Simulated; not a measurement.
# AlN (P6_3mc): Bi_Al, q = +1

One charge state (+1) of a substitutional impurity in AlN (P6_3mc), run in a cell of 72 host atoms with 1 Al taken out and 1 Bi put in.

Calculated with an electronic-structure code; plane-wave PAW DFT, r2SCAN; relaxation and single points of a defect supercell at fixed charge in a uniform background.

Report form: the programs' logs are mostly left out.

**1. Starting point**

The cell holds 72 atoms: 35 Al, 36 N and 1 Bi. Cell: a = 9.320 Å, b = 9.320 Å, c = 9.957 Å, α = 90.0°, β = 90.0°, γ = 120.0°. It derives from AlN (space group P6_3mc). Nearest the centre at fractional (0.444, 0.556, 0.500): Bi34 at 0.00 Å, N11 at 1.89 Å, N43 at 1.89 Å, N35 at 1.89 Å, N40 at 1.90 Å, Al9 at 3.07 Å, Al13 at 3.07 Å, Al41 at 3.07 Å. The cell carries charge +1.

Coordinates:

Known beforehand: the electronic dielectric constant, (4.48, 4.48, 4.71), and the static one, (8.13, 8.13, 9.66), from a response run on this crystal (DFPT, PBEsol) at that run's own cell.

The cell's shortest repeat is 9.3 Å.

The run is spin-polarised, with the moment locked to 1 μB.

**2. Geometry, r2SCAN**

Random displacements of about 0.05 Å break the site symmetry at the start, so that the relaxation can reach a distorted minimum if there is one. Forces are taken at one point at (¼, ¼, ¼). The cell holds 1 electron fewer than the neutral one, with a uniform background that keeps it neutral on the whole. The electron count is odd, so at least one spin is unpaired; this run locks the moment at 1 μB.

File qp1_M1.relax/input.yaml:

```yaml
crystal:
  lattice:
    - [3.10669606, 3.0e-08, 0.0]
    - [-1.55334806, 2.6904777, 0.0]
    - [0.0, 0.0, 4.97856035]
  atoms:
    - { symbol: Al, position: [0.66666667, 0.33333333, 0.49920451] }
    - { symbol: Al, position: [0.33333333, 0.66666667, 0.99920451] }
    - { symbol: "N", position: [0.66666667, 0.33333333, 0.88079549] }
    - { symbol: "N", position: [0.33333333, 0.66666667, 0.38079549] }
  supercell: [3, 3, 2]
  defects: [{ substitution: { at: 33, symbol: Bi } }]
total_charge: 1
basis:
  ecutwfc: 500
  xc_grid: 2
hamiltonian:
  xc: r2scan
kpoints:
  mp_grid: { grid: [1, 1, 1], shift: [0.25, 0.25, 0.25] }
magnetization:
  spin_polarized: true
  initial_magnetization: 1
  spin_locking: { lock_magnetization: hard }
scf:
  occupations: { method: fixed }
  max_iter: 100
output:
  forces: true
  charged_corrections: { epsilon: [4.48, 4.48, 4.71], static_epsilon: [8.13, 8.13, 9.66] }
relax:
  f_tol: 0.02
  max_steps: 80
  random_displacement: { amplitude: 0.05, seed: 2000 }
checkpoint:
  write: "../qp1_M1.relax.run"
  compress: false
  write_wavefunctions: true
  write_every: 100000
```

On the command line:

```console
> dft run input.yaml --threads 4 --pin off --max-ram 7536MiB --backend cpu --events-out ev --progress --plain --runs-dir out
```

Run time: 3.7 min. Hardware: 4 threads of Arm Neoverse V1, shared host; peak memory 2.8 GiB; 14 min of CPU time.

Step by step:

| step | energy less that of the first step (eV) | largest force component (eV/Å) |
| --- | --- | --- |
| 1 | 0.0000 | 8.5786 |
| 2 | -5.2602 | 2.0753 |
| 3 | -6.3657 | 0.2052 |
| 4 | -6.3786 | 0.1162 |
| 5 | -6.3813 | 0.0584 |
| 6 | -6.3822 | 0.0272 |
| 7 | -6.3830 | 0.0043 |

The atoms that moved most (Å, from the sites as typed, ahead of the random displacement, the mean shift of all atoms taken out):

| atom | dx | dy | dz | length |
| --- | --- | --- | --- | --- |
| N40 | 0.002 | -0.002 | 0.329 | 0.329 |
| N43 | 0.003 | 0.248 | -0.116 | 0.274 |
| N11 | -0.212 | -0.126 | -0.115 | 0.272 |
| N35 | 0.193 | -0.111 | -0.110 | 0.248 |
| Al45 | 0.001 | 0.057 | 0.103 | 0.117 |
| Al13 | -0.049 | -0.030 | 0.103 | 0.117 |
| Al37 | 0.049 | -0.028 | 0.102 | 0.116 |
| Al41 | 0.002 | 0.050 | -0.101 | 0.113 |

The largest force component ends at 0.0043 eV/Å, within the tolerance of 0.02 eV/Å. The energy fell by 6.38 eV, counted from the randomly displaced start.

Neighbours of Bi34 at the end:

| atom | distance (Å) |
| --- | --- |
| N35 | 2.151 |
| N11 | 2.159 |
| N43 | 2.159 |
| N40 | 2.212 |
| N36 | 3.061 |
| Al42 | 3.158 |
| Al10 | 3.158 |
| Al45 | 3.167 |
| Al66 | 3.168 |
| Al13 | 3.168 |
| Al2 | 3.169 |
| Al58 | 3.173 |
| Al26 | 3.173 |
| Al37 | 3.177 |
| Al9 | 3.189 |
| Al41 | 3.190 |

**3. Single point**

The relaxed structure is kept and the sampling changed to a 2×2×2 shifted mesh. This run also reports how far each state near the gap is spread, and the spin density at the nuclei.

The sampling is now a 2×2×2 shifted mesh.

File qp1_M1.point/input.yaml:

```yaml
crystal:
  checkpoint: "../qp1_M1.relax.run"
  host: checkpoint
total_charge: 1
basis:
  ecutwfc: 500
  xc_grid: 2
hamiltonian:
  xc: r2scan
kpoints:
  mp_grid: { grid: [2, 2, 2], shift: [0.5, 0.5, 0.5] }
magnetization:
  spin_polarized: true
  initial_magnetization: 1
  spin_locking: { lock_magnetization: hard }
scf:
  occupations: { method: fermi_dirac, width: 0.01 }
  max_iter: 100
output:
  forces: true
  eigenvalues: true
  charged_corrections:
    epsilon: [4.48, 4.48, 4.71]
    static_epsilon: [8.13, 8.13, 9.66]
    defect_position: [0.444444, 0.555556, 0.499602]
  eigenstates: { localisation: true }
  populations: true
  efg: {}
  band_densities: [{ bands: [v1, v1] }, { bands: [c1, c1] }]
  write_density: true
  write_potential: true
  volumetric_format: npy
  elf: true
checkpoint:
  read: "../qp1_M1.relax.run"
  write: "../qp1_M1.point.run"
  compress: false
  write_wavefunctions: false
  write_every: 100000
```

The job ended after 3.6 min (4 threads; peak memory 4.7 GiB).

Under r2SCAN at a 2×2×2 shifted mesh the largest force component on this structure is 0.09 eV/Å.

From eigenstates.tsv, first k-point; energies on the run's zero. The participation number counts the atoms that a state is spread over, of 72; bands count from 0.

| spin | band | energy (eV) | occupation | participation | largest share on | share |
| --- | --- | --- | --- | --- | --- | --- |
| down | 143 | 6.738 | 1.00 | 41.7 | N7 | 0.05 |
| down | 144 | 6.763 | 1.00 | 40.6 | N68 | 0.05 |
| down | 145 | 6.932 | 1.00 | 43.8 | N31 | 0.04 |
| down | 146 | 6.960 | 1.00 | 38.5 | N60 | 0.05 |
| down | 147 | 6.966 | 1.00 | 39.5 | N4 | 0.05 |
| down | 148 | 7.088 | 1.00 | 45.2 | N15 | 0.03 |
| down | 149 | 10.059 | 0.00 | 7.4 | Bi34 | 0.19 |
| down | 150 | 12.437 | 0.00 | 12.7 | Bi34 | 0.22 |
| down | 151 | 12.569 | 0.00 | 11.2 | Bi34 | 0.24 |
| down | 152 | 13.037 | 0.00 | 17.0 | Bi34 | 0.19 |
| down | 153 | 13.357 | 0.00 | 65.1 | Al18 | 0.03 |
| up | 144 | 6.739 | 1.00 | 39.4 | N68 | 0.05 |
| up | 145 | 6.908 | 1.00 | 41.7 | N63 | 0.04 |
| up | 146 | 6.924 | 1.00 | 39.9 | N4 | 0.05 |
| up | 147 | 6.952 | 1.00 | 37.9 | N63 | 0.05 |
| up | 148 | 7.064 | 1.00 | 43.4 | N24 | 0.04 |
| up | 149 | 9.204 | 1.00 | 7.2 | Bi34 | 0.19 |
| up | 150 | 12.188 | 0.00 | 10.6 | Bi34 | 0.25 |
| up | 151 | 12.313 | 0.00 | 9.3 | Bi34 | 0.28 |
| up | 152 | 12.839 | 0.00 | 11.0 | Bi34 | 0.25 |
| up | 153 | 13.345 | 0.00 | 64.8 | Al18 | 0.03 |
| up | 154 | 13.419 | 0.00 | 59.7 | Bi34 | 0.04 |

Under r2SCAN at the first k-point of a 2×2×2 shifted mesh, the highest filled state is spin up, spread over 7 of 72 atoms, and the lowest empty one, 0.85 eV above it, is spin down, spread over 7 of 72 atoms.

Valence electrons by atom (Löwdin), nearest atoms first, with the excess over far atoms of the same element, which can also hold differences between inequivalent host sites (the log counts sites from 0):

| atom | distance from the centre (Å) | electrons | excess |
| --- | --- | --- | --- |
| Bi34 | 0.02 | 13.507 | - |
| N35 | 2.13 | 5.991 | -0.089 |
| N43 | 2.16 | 5.989 | -0.091 |
| N11 | 2.16 | 5.989 | -0.091 |
| N40 | 2.23 | 5.997 | -0.083 |
| N36 | 3.04 | 6.072 | -0.008 |
| Al58 | 3.16 | 1.854 | 0.018 |
| Al26 | 3.16 | 1.854 | 0.018 |

The largest moments in the atoms' spheres: N40 0.19, N43 0.16, N11 0.16, N35 0.15, Bi34 0.08, N27 0.01 μB.

Contact couplings A = (2/3) μ0 ge μB gN μN ρs / (2S h), for each element's most abundant magnetic isotope:

| atom | isotope | distance from the centre (Å) | contact spin density (e/Å³) | A (MHz) |
| --- | --- | --- | --- | --- |
| Bi34 | 209Bi | 0.02 | 170 | 18452.0 |
| N40 | 14N | 2.23 | 0.871 | 41.7 |
| N43 | 14N | 2.16 | 0.746 | 35.7 |
| N11 | 14N | 2.16 | 0.744 | 35.6 |
| N35 | 14N | 2.13 | 0.718 | 34.4 |
| Al37 | 27Al | 3.18 | -0.0518 | -8.9 |
| Al13 | 27Al | 3.19 | -0.0514 | -8.9 |
| Al45 | 27Al | 3.19 | -0.0514 | -8.9 |
| Al42 | 27Al | 3.17 | -0.0368 | -6.4 |
| Al10 | 27Al | 3.17 | -0.0366 | -6.3 |

Spin density in the ac plane at fractional y = 0.556, through the centre, with atoms of Al and N and Bi within 0.45 Å of it.

Values in e/Å³, 13 rows by 16 columns, each cell a mean:
```
 0.00  0.00  0.00  0.00  0.00  0.00  0.00  0.00  0.00  0.00  0.00  0.00  0.00  0.00  0.00  0.00
 0.00  0.00  0.00  0.00  0.00  0.00  0.01  0.01  0.00  0.00  0.00  0.00  0.00  0.00  0.00  0.00
 0.00  0.00  0.00  0.00  0.00  0.00  0.05  0.10  0.02  0.00  0.00  0.00  0.00  0.00  0.00  0.00
 0.00  0.00  0.00  0.00  0.00  0.00  0.10  0.25  0.02  0.00  0.00  0.00  0.00  0.00  0.00  0.00
 0.00  0.00  0.00  0.00  0.00  0.00  0.05  0.11  0.01  0.00  0.00  0.00  0.00  0.00  0.00  0.00
 0.00  0.00  0.00  0.00  0.00  0.02  0.02  0.00  0.02  0.00  0.00  0.00  0.00  0.00  0.00  0.00
 0.00  0.00  0.00  0.00  0.00  0.01  0.00 -0.02  0.02  0.00  0.00  0.00  0.00  0.00  0.00  0.00
 0.00  0.00  0.00  0.00  0.00  0.00  0.02  0.03  0.00  0.00  0.00  0.00  0.00  0.00  0.00  0.00
 0.00  0.00  0.00  0.00  0.00  0.00  0.00  0.00  0.00  0.00  0.00  0.00  0.00  0.00  0.00  0.00
 0.00  0.00  0.00  0.00  0.00  0.00  0.00  0.00  0.00  0.00  0.00  0.00  0.00  0.00  0.00  0.00
 0.00  0.00  0.00  0.00  0.00  0.00  0.00  0.00  0.00  0.00  0.00  0.00  0.00  0.00  0.00  0.00
 0.00  0.00  0.00  0.00  0.00  0.00  0.00  0.00  0.00  0.00  0.00  0.00  0.00  0.00  0.00  0.00
 0.00  0.00  0.00  0.00  0.00  0.00  0.00  0.00  0.00  0.00  0.00  0.00  0.00  0.00  0.00  0.00
```
Columns run along a (9.3 Å), rows up along c (10.0 Å). Atoms in or near the plane, at fractional coordinates: Al at (0.10, 0.50), N at (0.11, 0.19), Al at (0.11, 0.00), N at (0.11, 0.69), Bi at (0.44, 0.50), N at (0.44, 0.19), Al at (0.44, 0.00), N at (0.44, 0.72), Al at (0.78, 0.50), N at (0.78, 0.19), Al at (0.78, 0.00), N at (0.78, 0.69).

Electrostatic potential energy in the ac plane at fractional y = 0.556, through the centre, with atoms of Al and N and Bi within 0.45 Å of it. With pseudopotentials it is smooth inside the atoms' cores, unlike the true potential.

Ten even steps from '0' (-52 eV) to '9' (11 eV), each cell a mean:
```
87887899987887899977877999
98777999997778999987778999
99999999999999999999999999
99999999999999999999999999
99999988999889988999999988
99879988896237988898789888
97215988984006988983138888
96104999997348999972028999
98657999999889999996479999
98888999987567999998889999
87777899861003799987777999
77887799840000699977987899
87887899850001799977877899
97777999974236899987778999
99999999998888999999999999
99999999999999999999999999
99999999999999999999999988
99889988898779988898789888
96215988895126988884138888
95004999994016999982027999
98558999998568999997469999
99888999998889999998889999
87777899987777899987777999
87887799977887899978987899
```
Columns run along a (9.3 Å; values clipped at the 3rd and 97th percentile), rows up along c (10.0 Å). Atoms in or near the plane, at fractional coordinates: Al at (0.10, 0.50), N at (0.11, 0.19), Al at (0.11, 0.00), N at (0.11, 0.69), Bi at (0.44, 0.50), N at (0.44, 0.19), Al at (0.44, 0.00), N at (0.44, 0.72), Al at (0.78, 0.50), N at (0.78, 0.19), Al at (0.78, 0.00), N at (0.78, 0.69).

Valence density in the ac plane at fractional y = 0.556, through the centre, with atoms of Al and N and Bi within 0.45 Å of it. It is the smooth field of the valence electrons, not physical close to the nuclei.

Ten steps, logarithmic in the rise over the least value, from '_' (0.1 e/Å³) to '@' (7.4 e/Å³), each cell a mean:
```
--::____..--====----..____::--====--::..__..::--====
--::....::----==----..__..::----==--::..__..::--====
::........::::::::::........::::::::....__..::::----
....__..............::::::..............__......::..
..::::::::::......--==++++==::......::::--::::......
--==++**++--::..::==**####**==::..::==++**++==::....
==**##%%##==--::--++##%%%%**==::::--++##%%##++--::::
==**%%%%##++::..::==**####++--....--++##%%##++--..::
--++**##**--..__..::==++++--::....::==**##**==::....
::--======::..__..--==++++==::..__..--======--..____
......::::......::++##%%%%##==::......::::..........
::..____..::::::--**@@@@@@%%++--::::..______..::----
--::____..--------**%%@@@@##++------::..____::--====
--::....::--------==**####++--------::......::--====
::........::::::::::------::::::::::::..__..::::----
....____..............................______....::..
..::::::::........::::----::........::::::::::......
--==++++==--::..::--++****==--....::==++++++==::....
==**##%%##==::::--++##%%##**==::::--++##%%##++--::::
==**%%%%##==::..::++##%%%%**==::..--++##%%##**--::::
--++####**--::..::--++****++--....::==**##**==::....
::--======::..__..::--====--..____..--======--..____
..::::::::............................::::::........
::..____..::------::______..::----::::______::::--::
```
Columns run along a (9.3 Å), rows up along c (10.0 Å). Atoms in or near the plane, at fractional coordinates: Al at (0.10, 0.50), N at (0.11, 0.19), Al at (0.11, 0.00), N at (0.11, 0.69), Bi at (0.44, 0.50), N at (0.44, 0.19), Al at (0.44, 0.00), N at (0.44, 0.72), Al at (0.78, 0.50), N at (0.78, 0.19), Al at (0.78, 0.00), N at (0.78, 0.69).

(Continued in part 2 of 2.)

[Logs are printed without paths, hosts, clocks, repeated set-up lines and the standing remarks that a program may print on its own settings, such as how far it seeks lower states.]

[Hosts, paths, dates, database ids (printed as entryN), source tags and the programs' standing remarks are cut or masked in the printed files.]

[A defect's name tells the site on which it was built; relaxed atoms can leave that site.]

[For some hosts the program warned that the k-mesh of the response run may be too coarse for force constants and the static dielectric constant; such warnings are not shown here.]
